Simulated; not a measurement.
CsPb2Cl5 (I4/mcm), computed twice by G0W0.

```
Cs Pb Cl
1.0
    -4.05350    4.05350    7.34900
     4.05350   -4.05350    7.34900
     4.05350    4.05350   -7.34900
Cs Pb Cl
2 4 10
Direct
  0.25000 0.25000 0.00000
  0.75000 0.75000 0.00000
  0.33162 0.16838 0.50000
  0.16838 0.66838 0.83676
  0.66838 0.83162 0.50000
  0.83162 0.33162 0.16324
  0.28050 0.47070 0.50000
  0.47070 0.97070 0.19020
  0.97070 0.78050 0.50000
  0.78050 0.28050 0.80980
  0.21950 0.71950 0.19020
  0.02930 0.21950 0.50000
  0.52930 0.02930 0.80980
  0.71950 0.52930 0.50000
  0.00000 0.00000 0.00000
  0.50000 0.50000 0.00000
```

The cell and positions come from the Crystallography Open Database and are kept as given unless a step says otherwise. Spin-orbit coupling is left out unless a run names it. PAW set soft_2, made with PBE.

The first (start LDA, 4×4×4 mesh, 1096 empty bands, screening to 100 eV; 1 × NVIDIA H100 80GB HBM3 (shared by 6 runs) with 3 threads of AMD EPYC 7R13 (Zen 3), shared host) gave, on its mesh: starting gap 3.59 eV, G0W0 gap 5.27 eV, RPA ε∞ (mean) 3.87, 5.7 min.

Question: The second changes empty bands from 1096 to 509 and screening cutoff (eV) from 100.0 to 60. What does it give?

It gave: starting gap 3.59 eV, G0W0 gap 5.19 eV, RPA ε∞ (mean) 3.88, 2 min. The G0W0 gap moves by −0.08 eV, +0.00 eV from the start and −0.08 eV from the correction.

Limits: not at the basis limit; no spin-orbit coupling.

[Paths, hosts, dates, memory and timing lines, banners, echoed tables and standing remarks are left out of the program output.]

[Logs are printed without paths, hosts, clocks, repeated set-up lines and the standing remarks that a program may print on its own settings, such as how far it seeks lower states.]

[Runs of the session that timed out or met a known fault of the program may be left out.]

[Cells called generated may have been cut or substituted from an entry of the Crystallography Open Database or the Materials Project.]

[Hosts, paths, dates, database ids (printed as entryN), source tags and the programs' standing remarks are cut or masked in the printed files.]
